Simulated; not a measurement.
# Collinear magnetic orders of GdSe

Wanted: the moments of GdSe and the energy of each order that was tried.

Method: PBEsol with U = 3.6 eV on Gd f; plane-wave spin-polarised DFT, collinear, default PAW files, self-consistent single point.

This is a report of a sequence of runs, with most program output left out.

In doubt: couplings from runs with rigid moments are approximate, which bears on exchange couplings and what follows from them.

**1. Starting point**

It takes space group Fm-3m (No. 225, cubic). The conventional cell has a = 5.771 Å, b = 5.771 Å, c = 5.771 Å, α = 90.00°, β = 90.00°, γ = 90.00°. Nearest to Gd lie 6 Se at 2.89 Å. Nearest to Se lie 6 Gd at 2.89 Å. Farther neighbours and most contacts between anions are not listed.

**2. Order 1, typed as ferro +**

The first start has every moment pointing the same way.

Input file input.yaml:

```yaml
crystal:
  lattice:
    - [0.0, 2.8855, 2.8855]
    - [2.8855, 0.0, 2.8855]
    - [2.8855, 2.8855, 0.0]
  atoms:
    - { symbol: Gd, position: [0.0, 0.0, 0.0], spin: 7.0 }
    - { symbol: Se, position: [0.5, 0.5, 0.5] }
magnetization:
  spin_polarized: true
kpoints:
  mp_grid: { grid: [10, 10, 10] }
hamiltonian:
  xc: pbesol
  hubbard: { sites: [{ species: Gd, l: f, u_eff: 3.6 }] }
scf:
  occupations: { method: fermi_dirac, width: 0.02 }
  lower_state_search: "off"
checkpoint:
  write: ground.run
  compress: false
  write_wavefunctions: false
  write_every: 100000
```

Command:

```
$ dft run input.yaml --threads 2 --pin off --max-ram 5120MiB --backend cpu --events-out ev --progress --plain --runs-dir out
```

It took 12 s on 2 threads of Arm Neoverse N1, shared host; peak memory 0.4 GiB; 19 s of CPU time.

Site moment by atom:

```csv
atom,site moment (μB)
Gd1,7.01
Se2,-0.03
```

The run ends ferromagnetic, with moments up to 7.01 μB.

**3. Order 2, typed as antiferro q=(0,1/2,1/2) +−**

Wavevectors q are in fractions of the reciprocal vectors of the first cell as typed.

Opposed moments come next; the k mesh has the same density, so that energies compare.

The cell is doubled to 4 atoms to hold this order.

input.yaml, the sections that differ from step 2:

```yaml
crystal:
  lattice:
    - [0.0, 2.8855, 2.8855]
    - [5.771, 0.0, 5.771]
    - [5.771, 2.8855, 2.8855]
  atoms:
    - { symbol: Gd, position: [0.0, 0.0, 0.0], spin: 7.0 }
    - { symbol: Gd, position: [0.0, 0.5, 0.0], spin: -7.0 }
    - { symbol: Se, position: [0.5, 0.0, 0.5] }
    - { symbol: Se, position: [0.5, 0.5, 0.5] }
kpoints:
  mp_grid: { grid: [10, 5, 10] }
# magnetization, hamiltonian, scf, checkpoint: as in step 2
```

Run time: 36 s. Hardware: 2 threads; peak memory 0.73 GiB; 63 s of CPU time.

Site moment by atom:

```csv
atom,site moment (μB)
Gd1,7.02
Gd2,-7.02
Se3,0.01
Se4,-0.01
```

The run ends antiferromagnetic, with moments up to 7.02 μB, 2.95 meV an atom below the first run in free energy.

**4. Start 3: antiferro q=(0,0,1/2) +−**

The density is converged from the given moments; the state reached depends on that start.

This order needs a doubled cell of 4 atoms.

This run holds the same structure in another cell (b 8.161 → 4.081 Å, c 7.068 → 8.161 Å, α 30.0 → 60.0°, β 54.7 → 60.0°).

input.yaml, the sections that differ from step 3:

```yaml
crystal:
  lattice:
    - [0.0, 2.8855, 2.8855]
    - [2.8855, 0.0, 2.8855]
    - [5.771, 5.771, 0.0]
  atoms:
    - { symbol: Gd, position: [0.0, 0.0, 0.0], spin: 7.0 }
    - { symbol: Gd, position: [0.0, 0.0, 0.5], spin: -7.0 }
    - { symbol: Se, position: [0.5, 0.5, 0.25] }
    - { symbol: Se, position: [0.5, 0.5, 0.75] }
kpoints:
  mp_grid: { grid: [10, 10, 5] }
# magnetization, hamiltonian, scf, checkpoint: as in step 3
```

Elapsed: 39 s, on 2 threads; peak memory 0.73 GiB.

Site moment by atom:

```csv
atom,site moment (μB)
Gd1,7.06
Gd2,-7.06
Se3,0.00
Se4,0.00
```

The run ends antiferromagnetic, with moments up to 7.06 μB, 15.4 meV an atom below the first run in free energy.

**5. Energies of the orders**

Lowest of the starts tried; no proof of the ground state. Ranking, by row:

```csv
typed order,final state,order kept,energy over the lowest (meV an atom),energy (meV a magnetic atom),largest moment (μB),net moment (μB a cell),atoms
"antiferro q=(0,0,1/2) +-",antiferromagnetic,yes,0,0,7.064,0,4
"antiferro q=(0,1/2,1/2) +-",antiferromagnetic,yes,12.45,24.89,7.017,0,4
ferro +,ferromagnetic,yes,15.39,30.79,7.014,7.122,2
```

**6. Do the couplings give these energies?**

Couplings from a run on the lowest state (rigid moments), the nearest shells, then any above a tenth of the largest J:

```csv
pair,distance (Å),mean J (meV),range within the shell (meV)
Gd–Gd,4.08,-0.948,0.021
Gd–Gd,5.77,-1.81,0
Gd–Gd,7.07,0.399,0.17
Gd–Gd,8.16,0.0545,0.045
Gd–Gd,9.12,0.231,0.0097
Gd–Gd,10.00,0.0131,0.046
```

With E = −Σ J e·e over ordered pairs, summed pair by pair out to 10.80 Å, the orders cost (meV a magnetic atom):

```csv
typed order,self-consistent,from the couplings
"antiferro q=(0,0,1/2) +-",0.0,0.0
"antiferro q=(0,1/2,1/2) +-",24.9,23.0
ferro +,30.8,20.2
```

**7. Outcome**

| Quantity | Value |
| --- | --- |
| lowest state found | antiferromagnetic (typed antiferro q=(0,0,1/2) +−) |
| largest site moment in that state | 7.06 μB |
| net moment a cell in that state | 0 μB |
| next state | antiferromagnetic, 24.9 meV a magnetic atom higher |

What this shows: Of the runs that finished, the antiferromagnetic state from the start «antiferro q=(0,0,1/2) +−» lies lowest, with moments up to 7.06 μB, 25 meV a magnetic atom below the next, another antiferromagnetic state. The moments on Gd change by no more than 1 % between the orders, so they keep their size. The couplings rank the orders otherwise than the self-consistent runs; why was not tested.

To bear in mind: Only free energies at a smearing of 0.02 eV are compared; with states at the Fermi level the differences shift at zero width. Only 3 distinct collinear end states were compared; further patterns, canted and longer-period orders are not in the ranking. The cell is a database entry; whether it is the phase that this substance takes at low temperature was not checked, so the results belong to this structure alone. The program's own search for lower states was off in the run that this rests on. The 4f shell is half filled, so it carries no orbital moment to first order.

[Logs and program files are shortened in this print: banners, set-up blocks, solver, clock and traceback lines can be left out without a mark of their own.]

[Logs are printed without paths, hosts, clocks, repeated set-up lines and the standing remarks that a program may print on its own settings, such as how far it seeks lower states.]

[Hosts, paths, dates, database ids (printed as entryN), source tags and the programs' standing remarks are cut or masked in the printed files.]

[Where a cell is said to come from a database of computed structures, the database is the Materials Project.]
